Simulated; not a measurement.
# H6PbCNCl3 (Pm): the dielectric response by several routes

How strongly does H6PbCNCl3 (Pm) screen? Routes: perturbation theory, a sum over states and the RPA step of G0W0.

Calculated with an electronic-structure code; linear response on r2SCAN, plane waves, PAW.

This is a report of a sequence of runs, with most program output left out.

**1. The starting structure**

It takes space group Pm (No. 6, monoclinic). The conventional cell has a = 5.753 Å, b = 5.765 Å, c = 5.855 Å, α = 90.00°, β = 90.03°, γ = 90.00°. Nearest to H lie 1 C at 1.09 Å. H has 1 N at 1.04 Å nearest. Nearest to H lie 1 N at 1.04 Å. Nearest to Pb lie 6 Cl at 2.88 to 2.99 Å. Nearest to C lie 3 H at 1.09 Å and 1 N at 1.49 Å. Farther neighbours and most contacts between anions are not listed.

The cell and positions are those that the Materials Project relaxed with its own functionals (PBE, PBE+U or r2SCAN), kept fixed. Spin-orbit coupling is left out unless a step names it. The default PAW set here is soft_2. Its files were made with PBE.

**2. Response to a homogeneous field**

The response to a uniform field gives ε∞, a yardstick for the screening that GW builds on its mesh.

This step: dielectric response by perturbation theory, r2SCAN, plane waves, PAW.

Contents of input.yaml:

```yaml
crystal:
  lattice:
    - [5.752832, 0.0, 0.0]
    - [0.0, 5.764671, 0.0]
    - [-0.002604, 0.0, 5.855201]
  atoms:
    - { symbol: H, position: [0.879476, 0.5, 0.790423] }
    - { symbol: H, position: [0.813252, 0.344072, 0.047387] }
    - { symbol: H, position: [0.813252, 0.655928, 0.047387] }
    - { symbol: H, position: [0.229661, 0.354316, 0.978538] }
    - { symbol: H, position: [0.229661, 0.645684, 0.978538] }
    - { symbol: H, position: [0.170957, 0.5, 0.216412] }
    - { symbol: Pb, position: [0.473988, 0.0, 0.483874] }
    - { symbol: C, position: [0.894268, 0.5, 0.976848] }
    - { symbol: "N", position: [0.144932, 0.5, 0.040731] }
    - { symbol: Cl, position: [0.427891, 0.0, 0.975558] }
    - { symbol: Cl, position: [0.429192, 0.5, 0.520036] }
    - { symbol: Cl, position: [0.971826, 0.0, 0.43966] }
kpoints:
  mp_grid: { grid: [4, 4, 4] }
hamiltonian:
  xc: r2scan
scf:
  occupations: { method: fixed }
dielectric: {}
```

The run is started by

```console
> dft run input.yaml --threads 3 --pin off --max-ram 92160MiB --backend cuda --events-out ev --progress --plain --runs-dir out --devices 1 --max-vram 13GiB
```

Run time: 92 s. Hardware: 1 × NVIDIA H100 80GB HBM3 (shared by 6 runs) with 3 threads of AMD EPYC 7R13 (Zen 3), shared host; peak memory 5.1 GiB.

This step gave:

* stated error of ε∞: 0.015

One over ε∞ averages 0.30, somewhat over the quarter of exact exchange in PBE0.

High-frequency dielectric tensor:

```
3.49 0.00 0.00
0.00 3.38 0.00
0.00 0.00 3.27
```

Born effective charge (e), principal values of the symmetric part by kind of site:

| atom | atoms with these values | low | middle | high | mean |
| --- | --- | --- | --- | --- | --- |
| H1 | 1 | -0.02 | 0.08 | 0.14 | 0.07 |
| H2 | 2 | 0.02 | 0.07 | 0.14 | 0.08 |
| H4 | 2 | 0.14 | 0.34 | 0.88 | 0.45 |
| H6 | 1 | 0.19 | 0.33 | 0.84 | 0.45 |
| Pb7 | 1 | 3.51 | 3.73 | 4.07 | 3.77 |
| C8 | 1 | 0.08 | 0.09 | 0.60 | 0.26 |
| N9 | 1 | -0.68 | -0.68 | -0.40 | -0.59 |
| Cl10 | 1 | -3.20 | -1.04 | -0.70 | -1.65 |
| Cl11 | 1 | -3.44 | -0.90 | -0.63 | -1.66 |
| Cl12 | 1 | -3.80 | -0.69 | -0.68 | -1.72 |

In full for N9:

```
-0.59  0.00 -0.14
 0.00 -0.68  0.00
-0.12  0.00 -0.50
```

**3. Independent-particle spectrum**

The independent-particle spectrum shows where the oscillator strength lies, before excitons and local fields.

This step: independent-particle optics on r2SCAN, plane waves, PAW.

input.yaml: that of step 2 with these lines changed.

```diff
@@ -24,2 +24,4 @@
   occupations: { method: fixed }
-dielectric: {}
+  n_extra_bands: 133
+output:
+  optics: { e_range: [0, 25], de: 0.1, sigma: 0.2 }
```

The job ended after 2.4 min (1 × NVIDIA H100 80GB HBM3 (shared by 6 runs) with 3 threads; peak memory 3.1 GiB; 4.8 min of CPU time).

This step gave:

```yaml
eps_infinity_without_local_fields_xx_yy_zz: 3.650, 3.550, 3.456
electrons_in_the_f_sum_xx_yy_zz: 48.14, 48.33, 48.33
bands_in_the_explicit_sum_the_static_value_is_completed_to_all_bands: 158
```

The sum gives ε∞ = 3.65, 3.55 and 3.46 without local fields.

The ε₂ has structure finer than the step of the table below, so its rows give means over 1 eV, whole bins alone (the curve runs from 0 to 25 eV). Peaks (eV: height): xx 4.5: 4.51, 10.5: 2.68, 13.6: 2.80; yy 5.3: 3.90, 11.1: 2.94, 15.4: 1.86; zz 5.4: 3.90, 11.2: 2.99.

Independent particles, no local fields, Gaussian width 0.2 eV. The ε₂ by photon energy; means over each step:

| photon energy (eV) | xx | yy | zz |
| --- | --- | --- | --- |
| 2 | 0 | 6.1e-6 | 1.2e-5 |
| 3 | 0.409 | 0.387 | 0.368 |
| 4 | 3.46 | 2.19 | 2.02 |
| 5 | 3.36 | 3.44 | 3.11 |
| 6 | 2.10 | 2.49 | 2.60 |
| 7 | 1.41 | 1.59 | 1.50 |
| 8 | 1.12 | 1.65 | 1.47 |
| 9 | 2.20 | 2.30 | 1.98 |
| 10 | 2.29 | 2.48 | 2.13 |
| 11 | 2.43 | 2.64 | 2.76 |
| 12 | 2.17 | 2.46 | 2.33 |
| 13 | 2.41 | 1.84 | 2.02 |
| 14 | 1.98 | 1.43 | 1.77 |
| 15 | 1.41 | 1.46 | 1.64 |
| 16 | 1.58 | 1.41 | 1.49 |
| 17 | 1.33 | 1.27 | 1.28 |
| 18 | 1.06 | 1.05 | 1.07 |
| 19 | 0.704 | 0.806 | 0.720 |
| 20 | 0.662 | 0.686 | 0.658 |
| 21 | 0.550 | 0.583 | 0.579 |
| 22 | 0.495 | 0.501 | 0.515 |
| 23 | 0.342 | 0.396 | 0.417 |
| 24 | 0.257 | 0.299 | 0.301 |

The loss function has structure finer than the step of the table below, so its rows give means over 0.5 eV, whole bins alone (the curve runs from 0 to 25 eV). Peaks (eV: height): xx 19.40: 1.46, 22.60: 1.87; yy 14.30: 0.685, 19.40: 1.43, 22.70: 1.54; zz 19.30: 1.51, 21.30: 1.46, 22.70: 1.57.

Independent particles, no local fields, Gaussian width 0.2 eV. Table of loss function by photon energy; means over each step:

| photon energy (eV) | xx | yy | zz |
| --- | --- | --- | --- |
| 2.0 | 0 | 0 | 0 |
| 2.5 | 8.4e-5 | 1.7e-4 | 2.6e-4 |
| 3.0 | 0.00843 | 0.0123 | 0.0135 |
| 3.5 | 0.0399 | 0.0417 | 0.0416 |
| 4.0 | 0.0871 | 0.0771 | 0.0816 |
| 4.5 | 0.151 | 0.108 | 0.110 |
| 5.0 | 0.237 | 0.137 | 0.125 |
| 5.5 | 0.262 | 0.214 | 0.199 |
| 6.0 | 0.336 | 0.303 | 0.296 |
| 6.5 | 0.308 | 0.291 | 0.314 |
| 7.0 | 0.274 | 0.248 | 0.270 |
| 7.5 | 0.236 | 0.214 | 0.216 |
| 8.0 | 0.152 | 0.173 | 0.183 |
| 8.5 | 0.140 | 0.190 | 0.186 |
| 9.0 | 0.199 | 0.223 | 0.238 |
| 9.5 | 0.241 | 0.246 | 0.228 |
| 10.0 | 0.246 | 0.248 | 0.223 |
| 10.5 | 0.263 | 0.289 | 0.232 |
| 11.0 | 0.300 | 0.274 | 0.254 |
| 11.5 | 0.321 | 0.326 | 0.333 |
| 12.0 | 0.384 | 0.389 | 0.378 |
| 12.5 | 0.361 | 0.441 | 0.379 |
| 13.0 | 0.338 | 0.529 | 0.482 |
| 13.5 | 0.358 | 0.635 | 0.491 |
| 14.0 | 0.534 | 0.615 | 0.511 |
| 14.5 | 0.690 | 0.663 | 0.601 |
| 15.0 | 0.630 | 0.530 | 0.514 |
| 15.5 | 0.605 | 0.555 | 0.549 |
| 16.0 | 0.574 | 0.692 | 0.663 |
| 16.5 | 0.687 | 0.712 | 0.729 |
| 17.0 | 0.749 | 0.734 | 0.728 |
| 17.5 | 0.748 | 0.860 | 0.880 |
| 18.0 | 0.960 | 0.906 | 0.884 |
| 18.5 | 1.24 | 1.03 | 1.11 |
| 19.0 | 1.37 | 1.19 | 1.38 |
| 19.5 | 1.43 | 1.37 | 1.44 |
| 20.0 | 1.23 | 1.15 | 1.14 |
| 20.5 | 1.39 | 1.29 | 1.27 |
| 21.0 | 1.53 | 1.44 | 1.41 |
| 21.5 | 1.49 | 1.43 | 1.40 |
| 22.0 | 1.43 | 1.35 | 1.28 |
| 22.5 | 1.72 | 1.46 | 1.42 |
| 23.0 | 1.60 | 1.49 | 1.52 |
| 23.5 | 1.38 | 1.36 | 1.43 |
| 24.0 | 1.14 | 1.13 | 1.20 |
| 24.5 | 0.916 | 0.996 | 1.03 |

Independent particles, no local fields, Gaussian width 0.2 eV. ε₁ against photon energy:

| photon energy (eV) | xx | yy | zz |
| --- | --- | --- | --- |
| 0 | 3.64 | 3.54 | 3.44 |
| 1 | 3.72 | 3.61 | 3.51 |
| 2 | 4.03 | 3.87 | 3.76 |
| 3 | 5.22 | 4.87 | 4.68 |
| 4 | 5.43 | 4.96 | 4.70 |
| 5 | 1.73 | 3.72 | 3.93 |
| 6 | 1.35 | 1.42 | 1.42 |
| 7 | 1.77 | 1.99 | 1.83 |
| 8 | 2.40 | 2.66 | 2.42 |
| 9 | 2.54 | 2.20 | 2.03 |
| 10 | 1.89 | 2.01 | 2.23 |
| 11 | 1.57 | 1.68 | 1.79 |
| 12 | 0.890 | 0.603 | 0.911 |
| 13 | 1.06 | 0.237 | 0.302 |
| 14 | -0.231 | 0.408 | 0.391 |
| 15 | 0.421 | 0.876 | 0.758 |
| 16 | 0.364 | 0.335 | 0.202 |
| 17 | 0.234 | 0.301 | 0.192 |
| 18 | -0.0950 | 0.197 | 0.133 |
| 19 | 0.122 | 0.135 | 0.0704 |
| 20 | 0.330 | 0.362 | 0.402 |
| 21 | 0.243 | 0.262 | 0.288 |
| 22 | 0.323 | 0.358 | 0.375 |
| 23 | 0.320 | 0.334 | 0.326 |
| 24 | 0.392 | 0.418 | 0.402 |
| 25 | 0.479 | 0.484 | 0.474 |

**4. RPA screening from the G0W0 run**

G0W0 replaces the xc potential by the self-energy, built once from these orbitals. Only a window of levels is corrected, while the sums run over the empty bands that the input names.

This step: G0W0 on r2SCAN, plane waves, PAW.

input.yaml: that of step 3 with these lines changed.

```diff
@@ -19,3 +19,3 @@
 kpoints:
-  mp_grid: { grid: [4, 4, 4] }
+  mp_grid: { grid: [2, 2, 2] }
 hamiltonian:
@@ -24,4 +24,7 @@
   occupations: { method: fixed }
-  n_extra_bands: 133
-output:
-  optics: { e_range: [0, 25], de: 0.1, sigma: 0.2 }
+gw:
+  n_empty_bands: 892
+  ecut_chi: 160.0
+  qp_bands: [v4, c4]
+  qp_kpoints: band_edges
+  screening: { model: contour_deformation }
```

Elapsed: 25 s, on 1 × NVIDIA H100 80GB HBM3 (shared by 6 runs) with 3 threads; peak memory 2.9 GiB.

Numbers from this step:

- bands summed: 917
- RPA ε∞ on this mesh (eigenvalues): 3.927, 4.148, 4.530
- plane waves in the screening matrix: 897
- G0W0 gap on the mesh: 4.316 eV
- k of the valence top: -0.5, -0.5, -0.5
- k of the conduction bottom: -0.5, -0.5, -0.5
- starting gap on the mesh: 2.915 eV
- least direct G0W0 gap on the computed points: 4.316 eV

The gap on the mesh goes from 2.91 eV to 4.32 eV, a correction of +1.40 eV. Between the two edge states, bare exchange in place of the xc potential would open the gap by 6.41 eV, and correlation takes back 5.00 eV.

Mean over the mesh in bins of 0.25 1/Å. Static inverse dielectric function, diagonal against length of q+G:

| length of q+G (Å⁻¹) | static inverse dielectric function, diagonal |
| --- | --- |
| 0.54 | 0.449 |
| 0.77 | 0.479 |
| 1.00 | 0.545 |
| 1.27 | 0.597 |
| 1.58 | 0.664 |
| 1.73 | 0.695 |
| 1.99 | 0.744 |
| 2.27 | 0.789 |
| 2.48 | 0.816 |
| 2.75 | 0.847 |
| 2.98 | 0.868 |
| 3.25 | 0.888 |
| 3.51 | 0.906 |
| 3.76 | 0.920 |
| 4.00 | 0.931 |
| 4.25 | 0.942 |
| 4.48 | 0.950 |
| 4.73 | 0.958 |
| 5.00 | 0.965 |
| 5.23 | 0.970 |
| 5.49 | 0.976 |
| 5.76 | 0.980 |
| 6.01 | 0.984 |
| 6.25 | 0.987 |
| 6.42 | 0.989 |

**5. The values together**

Times are wall times on 1 × NVIDIA H100 80GB HBM3 (shared by 6 runs) with 3 threads of AMD EPYC 7R13 (Zen 3), shared host, good to a factor of about two.

| method | mesh | ε∞, low | middle | high | mean | time |
| --- | --- | --- | --- | --- | --- | --- |
| perturbation theory (local fields and xc kernel) | 4×4×4 (response on 512 points) | 3.27 | 3.38 | 3.49 | 3.38 | 92 s |
| sum over states (no local fields) | 4×4×4 | 3.46 | 3.55 | 3.65 | 3.55 | 2.4 min |
| RPA with local fields, on the GW mesh | 2×2×2 | 3.93 | 4.15 | 4.53 | 4.20 | 25 s |

**6. Summary of results**

- perturbation theory (local fields and xc kernel): 3.27, 3.38, 3.49
- sum over states (no local fields): 3.46, 3.55, 3.65
- RPA with local fields, on the GW mesh: 3.93, 4.15, 4.53

Mean Born effective charge: H1 0.07, H2 0.08, H4 0.45, H6 0.45, Pb7 3.77, C8 0.26 e. The most distinct maxima of the ε₂ (xx) lie at 4.5, 10.5 and 13.6 eV, the highest at 4.5 eV. The most distinct maxima of the loss function (xx) lie at 19.4 and 22.6 eV, the highest at 22.6 eV. The sum without local fields gives 3.55 in the mean against 3.38 by perturbation theory; local fields lower ε∞ and the xc kernel gives part of it back, though the sum also carries the error of its own mesh. The RPA values on the 2×2×2 mesh average 1.24 times those of perturbation theory (means 4.20 and 3.38). Without the xc kernel RPA should lie a little lower; it lies higher here. Perturbation theory sums its response on a denser mesh of its own, so the coarser sum of the GW run is the likely cause. Ions are clamped, so the lattice part of the static constant is not in these numbers.

[Paths, hosts, dates, memory and timing lines, banners, echoed tables and standing remarks are left out of the program output.]

[Logs are printed without paths, hosts, clocks, repeated set-up lines and the standing remarks that a program may print on its own settings, such as how far it seeks lower states.]

[Runs of the session that timed out or met a known fault of the program may be left out.]

[Cells called generated may have been cut or substituted from an entry of the Crystallography Open Database or the Materials Project.]

[Hosts, paths, dates, database ids (printed as entryN), source tags and the programs' standing remarks are cut or masked in the printed files.]
